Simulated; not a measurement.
# V_Cd in CdS (F-43m), charge 0, part 2 of 2

Aim: the structure, spin and electronic states of V_Cd in CdS (F-43m) with charge 0. The model is a cell of 24 host atoms with 1 Cd taken out.

Plane-wave PAW DFT, r2SCAN; relaxation and single points of a defect supercell.

So far: The starting structure; Geometry, r2SCAN.

## Step 3: Single point

Level of this step: plane-wave PAW DFT, r2SCAN; single point of a neutral defect supercell on the structure relaxed with r2SCAN; PAW set soft_1.

This run also reports how far each state near the gap is spread.

q0.point/input.yaml reads:

```yaml
crystal:
  checkpoint: "../q0.relax.run"
  host: checkpoint
basis:
  ecutwfc: 500
  xc_grid: 2
hamiltonian:
  xc: r2scan
  pseudopotentials: { kind: paw, paw: { folder: soft_1 } }
kpoints:
  mp_grid: { grid: [2, 2, 2], shift: [0.5, 0.5, 0.5] }
scf:
  occupations: { method: fixed }
  max_iter: 100
output:
  forces: true
  eigenvalues: true
  charged_corrections:
    epsilon: 6.49
    static_epsilon: 10.34
    defect_position: [0.5, 0.5, 0.666667]
  eigenstates: { localisation: true }
  populations: true
  band_densities: [{ bands: [v1, v1] }, { bands: [c1, c1] }]
  write_density: true
  write_potential: true
  volumetric_format: npy
checkpoint:
  read: "../q0.relax.run"
  write: "../q0.point.run"
  compress: false
  write_wavefunctions: false
  write_every: 100000
```

Run with:

```console
$ dft run input.yaml --threads 4 --pin off --max-ram 7536MiB --backend cpu --events-out ev --progress --plain --runs-dir out
```

Numbers of over 12 decimals in the logs are rounded to 6 here.

The program printed:

```text
[...]
crystal.checkpoint: the structure is that of <dir>, a `relax` run, at its step 4: its result, under r2scan at a charge of 0 e; 23 atoms read, 0 with a starting moment; crystal.structure_sha256 for this input is
[...]
Crystal: 23 atoms, lattice volume = 609.484 Å³
Basis set: ecut = 500 eV, 15465 PW (Γ), exchange–correlation on 128×128×192 points (8 copies of the dense FFT grid, shifted against one another)
Bands: 176, of which v1, the nominal top of the filled ones, is band 146 counted from 1 (145 counted from 0)
Symmetry: 1 space group operations
[...]
k-points: 4 of 8 (time reversal used)
[...]
Stability of the state it starts from, as read at its close in the unpolarized treatment: not read negative (Ritz values of 1 − χ₀K, real part plus size of imaginary part, from 1.0 to 1.6, by its mixing steps under no symmetry)
[...]
SCF iter   1: F=—  HF=-101835.097233 eV  |F-HF|=—  |Δ(HF+E_count)|=         —  Δρ=2.96e-7  dr2=1.07e-9  dr2_τ=1.18e-11  ethr=1.15e-12  ⟨swp⟩=3.0  Hψ=1762  notcnv=0
[...]
SCF iter   3: F=-101835.097233 eV  HF=-101835.097233 eV  |F-HF|=1.31e-8  |Δ(HF+E_count)|=   1.45e-8  Δρ=1.31e-6  dr2=1.74e-8  dr2_τ=2.05e-10  ethr=1.00e-12  ⟨swp⟩=6.0  Hψ=3346  notcnv=0
SCF 1 converged in 3 iterations: F = -101835.097233 eV  dr2 = 1.74e-8
[...]
SCF converged after 3 iterations
Free energy (F): -101835.097233 eV
[...]
Internal energy: -101835.097233 eV  (E = F + TS)
E sigma→0 (E₀):  -101835.097233 eV
Fermi energy:    5.531480 eV
[...]
--- Forces (eV/Å), atoms counted from 1 ---
  atom   1  Cd     0.00315487     0.00022871     0.00010132
  atom   2  S     -0.00461100    -0.00271999     0.00221866
  [... 1 atom left out ...]
  atom   4  S      0.00526340     0.00520706    -0.00073831
  [... 1 atom left out ...]
  atom   6  S     -0.00642954    -0.00328471     0.01097636
  atom   7  Cd    -0.00287800     0.01032251    -0.00383957
  [... 1 atom left out ...]
  atom   9  Cd    -0.00278287     0.01449001    -0.00454704
  atom  10  S     -0.00128682     0.00517268    -0.00468905
  [... 2 atoms left out ...]
  atom  13  Cd     0.00847688    -0.00244413    -0.00170215
  [... 1 atom left out ...]
  atom  15  Cd     0.00734701    -0.00927928    -0.00098267
  atom  16  S      0.00980964     0.00333247    -0.01154689
  [... 2 atoms left out ...]
  atom  19  Cd    -0.00168338     0.00137434    -0.00597872
  [... 1 atom left out ...]
  atom  21  Cd    -0.00424300    -0.00508655     0.00112461
  [... 2 atoms left out ...]
  max |Σ_I F_I| component: 6.96e-4 eV/Å
--- Band table (eV) ---
[...]
[... further k-points left out ...]
--- Löwdin populations: 23 sites ---
  site symbol       q [e]
     0     Cd     18.7048
     1      S      7.0380
  [... 1 atom left out ...]
     3      S      6.8938
  [... 1 atom left out ...]
     5      S      6.9277
     6     Cd     18.6996
  [... 1 atom left out ...]
     8     Cd     18.7027
     9      S      6.9025
  [... 2 atoms left out ...]
    12     Cd     18.6993
  [... 1 atom left out ...]
    14     Cd     18.7033
    15      S      6.9022
  [... 2 atoms left out ...]
    18     Cd     18.6989
  [... 1 atom left out ...]
    20     Cd     18.7002
  [... 2 atoms left out ...]
  spilling = 0.007104 (of n_electrons = 292.000000)
--- Band densities, each state counted as filled ---
  window                                       electrons  max residual (eV)  cut levels
  bands: [v1, v1]                               2.000000             1.4e-7           1
  bands: [c1, c1]                               2.000000             1.5e-7           1
```

Wall time 16 s (4 threads of AMD EPYC 9B14 (Zen 4), shared host); peak memory 2.7 GiB; 62 s of CPU time.

In the SCF lines HF is the Harris–Foulkes energy and dr2 the Hartree energy of the density residual, in eV; the loop may stop once dr2 is under the threshold and the program's other checks hold. Hψ counts applications of the Hamiltonian.

From eigenstates.tsv, first k-point; energies on the run's zero. The participation number counts the atoms that a state is spread over, of 23; bands count from 0.

```csv
spin,band,energy (eV),occupation,participation,largest share on,share
both,140,4.776,2.00,13.6,S23,0.15
both,141,4.884,2.00,13.9,S22,0.15
both,142,4.961,2.00,6.6,S6,0.34
both,143,5.183,2.00,3.8,S4,0.47
both,144,5.189,2.00,11.4,S6,0.13
both,145,5.532,2.00,11.4,S10,0.17
both,146,5.532,0.00,12.1,S16,0.15
both,147,8.037,0.00,22.4,Cd3,0.06
both,148,9.518,0.00,16.6,Cd1,0.10
both,149,9.564,0.00,18.3,Cd15,0.11
both,150,9.567,0.00,17.4,Cd13,0.11
```

Löwdin populations of the atoms near the centre, and their excess over far atoms of the same element, which can also hold differences between inequivalent host sites (the log counts sites from 0):

```csv
atom,distance from the centre (Å),electrons,excess
S10,2.50,6.902,-0.172
S16,2.50,6.902,-0.172
S6,2.51,6.928,-0.146
S4,2.55,6.894,-0.180
Cd15,4.09,18.703,0.001
Cd7,4.09,18.700,-0.003
Cd19,4.10,18.699,-0.004
Cd9,4.11,18.703,0.000
```

Smooth density of the highest filled band in the ac plane at fractional y = 0.500, through the centre, with atoms of Cd within 0.45 Å of it.

Ten steps, logarithmic in the rise over the least value, from '0' (0.00 × 1e-2 Å⁻³) to '9' (4.90 × 1e-2 Å⁻³), each cell a mean:
```
66424555324675212321124
45423455432465213443210
12212467775222212344321
10001468997531001234432
10000246888642000012332
21000023556531000012211
64201122222211111112455
86422344321001344422468
87523567764212467764347
54334579987422468886653
32234668998642357887776
53113556788753234666676
53201344456543112334456
32100012222221100001233
52000000135652100001456
75201222136774222211357
66412444324775223432115
44213456542354213443211
11112467765311112344431
10001356776421001245553
20000124565431000124443
10000001222221000011221
31122221136620000001145
65224443246763111100246
```
Columns run along a (8.3 Å), rows up along c (12.5 Å). Atoms in or near the plane, at fractional coordinates: Cd at (0.01, 0.00), Cd at (0.00, 0.34), Cd at (0.00, 0.66), Cd at (0.50, 0.00), Cd at (0.50, 0.34).

Smooth density of the lowest empty band in the ac plane at fractional y = 0.500, through the centre, with atoms of Cd within 0.45 Å of it.

Ten steps, logarithmic in the rise over the least value, from '_' (0.00 × 1e-2 Å⁻³) to '@' (4.61 × 1e-2 Å⁻³), each cell a mean:
```
**##++::==++****==--==**##++::..--------..--++
--++==::--++****++--::--++++::..--==++==--..__
..::::..--++######++--....::::..::==++++--::..
________::==##%%@@%%**==..______..::======--..
..______..::++##%%%%##++--..______..::------::
::..______..::--++++++==--..________....::....
====....::::::::::::::::......::::....::==**++
%%##==::--==++++==::..____..--==++==--::==##%%
%%##**::==**##%%##**==..__::==**##%%##++====##
--++==::++##%%@@@@%%**==::::==**%%@@@@%%**==--
--....::++**##%%@@%%##++--::--++##@@@@@@##++==
--::__..--++######****++--::..--++##%%##**++==
--::..__..--++**++==----::..__..::==++++==----
::....____..::----::::....__________..::::::::
==::______......::==**++++--..__..____..==****
##**--__::----::..==##%%##++::::::::::..--**##
****++..--++++++==::++**##**::::--====--::::++
::==--..--++**##**++::::--==--..--++++++--....
______..--++####**++==::........::==++++==::..
..______::==******++==::..______..--++++++==::
..________::--++++++==::..________..--======--
..__________....::::::....__________..::::::..
--..__..::::::....--++++....__________..::==**
##++--::========::==**##**==::....::....::++##
```
Columns run along a (8.3 Å), rows up along c (12.5 Å). Atoms in or near the plane, at fractional coordinates: Cd at (0.01, 0.00), Cd at (0.00, 0.34), Cd at (0.00, 0.66), Cd at (0.50, 0.00), Cd at (0.50, 0.34).

Electrostatic potential energy in the ac plane at fractional y = 0.500, through the centre, with atoms of Cd within 0.45 Å of it. With pseudopotentials it is smooth inside the atoms' cores, unlike the true potential.

Ten even steps from '_' (-25 eV) to '@' (12 eV), each cell a mean:
```
____..++%%%%%%%%%%++..____..--##%%%%%%%%##==..
--::::++##%%######%%**--::::==##%%##**##%%##++
%%######%%%%##++++##%%%%######%%%%%%**++**%%%%
@@@@@@@@@@@@%%##**##%%@@@@@@@@@@@@@@%%####%%%%
@@@@@@@@@@@@@@@@@@@@@@@@@@@@@@@@@@@@@@%%%%%%%%
##%%@@@@@@@@@@@@@@@@@@@@@@@@@@@@@@@@%%%%##****
::++%%@@@@@@@@@@@@@@@@@@@@@@@@@@@@@@%%##==::..
__..==##@@@@@@@@@@@@@@@@@@@@@@@@@@@@@@%%==..__
____::++%%%%%%@@@@@@@@@@@@@@@@@@@@%%%%%%##--..
--::--++%%%%####%%@@@@@@@@@@@@@@@@##**##%%##++
%%####%%%%%%##++++##@@@@@@@@@@@@@@%%**++**%%%%
@@@@@@@@@@@@%%######%%@@@@@@@@@@@@@@%%####%%@@
@@@@@@@@@@@@@@%%%%%%%%@@@@@@@@@@@@@@@@%%%%%%%%
##%%@@@@@@@@@@%%##++++**%%%%@@@@@@@@%%##**++++
..==##%%@@@@@@%%++::....--**%%@@@@@@%%##--..__
____--##%%@@@@%%**::______::++%%@@@@@@%%==..__
____::++%%%%%%%%%%**::____..--##%%%%%%%%##==..
==--==**%%%%##**##%%##==----==##%%##**##%%%%**
%%%%%%%%%%%%##++++##%%%%%%##%%%%%%%%**++**%%%%
@@@@@@@@@@@@%%##**##%%@@@@@@@@@@@@@@%%######%%
@@@@@@@@@@@@@@%%%%%%%%@@@@@@@@@@@@@@@@%%%%%%%%
##%%@@@@@@@@@@%%##****##%%@@@@@@@@@@@@%%##****
::++##%%@@@@@@%%++::..::==##%%@@@@@@%%##==::..
__..--##@@@@@@%%**::______::**%%@@@@@@%%++..__
```
Columns run along a (8.3 Å; values clipped at the 3rd and 97th percentile), rows up along c (12.5 Å). Atoms in or near the plane, at fractional coordinates: Cd at (0.01, 0.00), Cd at (0.00, 0.34), Cd at (0.00, 0.66), Cd at (0.50, 0.00), Cd at (0.50, 0.34).

From the caveats of place-levels on the r2SCAN run of this state at a 2×2×2 shifted mesh, each cut to its opening words:

- charge 0: filled levels lie above empty ones at the fixed electron count

## Step 4: Summary of results

```yaml
charge: 0
total_moment: none, the run has no spin polarisation
energy_over_the_lowest_state_of_this_charge_uncorrected: 0.19 eV
energy_gained_in_the_first_finished_relaxation_of_this_state_as_set_up: 0.22 eV, from the randomly displaced start
largest_displacement_from_the_ideal_sites: 0.08 Å
atoms_nearest_to_the_centre: S 2.50, S 2.50, S 2.51, S 2.55, Cd 4.09, Cd 4.09, Cd 4.10, Cd 4.11, Cd 4.11, Cd 4.12, Cd 4.14, Cd 4.14, Cd 4.15 Å
states_at_the_filling_edge: highest filled above lowest empty
```

At charge 0 the cell relaxes by 0.22 eV from its start (a figure that depends in part on that start) in its first finished relaxation; after the last one (r2SCAN) atoms stand up to 0.08 Å from the ideal sites. place-levels (r2SCAN) holds charge 0 at 2 μB (lowest) and 0 μB (0.19 eV over the lowest), and puts (+1/0) at -0.22 eV (with band filling) and (0/−1) at 0.24 eV above the valence top, with a gap of 1.54 eV. Another run of this charge, with another spin or start, lies 0.19 eV lower under r2SCAN at a 2×2×2 shifted mesh, a margin that sampling or further relaxation can turn. The energy fell by 0.224 eV from the randomly displaced start; against the sites as typed, Cd15 ends farthest off, by 0.08 Å, once the mean shift is taken out. Under r2SCAN at a 2×2×2 shifted mesh, the highest filled level lies above the lowest empty one, over k-points or spin channels, which fixed occupations don't describe. What this leaves open: the images are only 8.3 Å apart; r2SCAN makes the gap too small and tends to spread out bound carriers; spin–orbit coupling, which can matter with heavy atoms, is left out.

[Logs are printed without paths, hosts, clocks, repeated set-up lines and the standing remarks that a program may print on its own settings, such as how far it seeks lower states.]

[Hosts, paths, dates, database ids (printed as entryN), source tags and the programs' standing remarks are cut or masked in the printed files.]

[A defect's name tells the site on which it was built; relaxed atoms can leave that site.]

[For some hosts the program warned that the k-mesh of the response run may be too coarse for force constants and the static dielectric constant; such warnings are not shown here.]
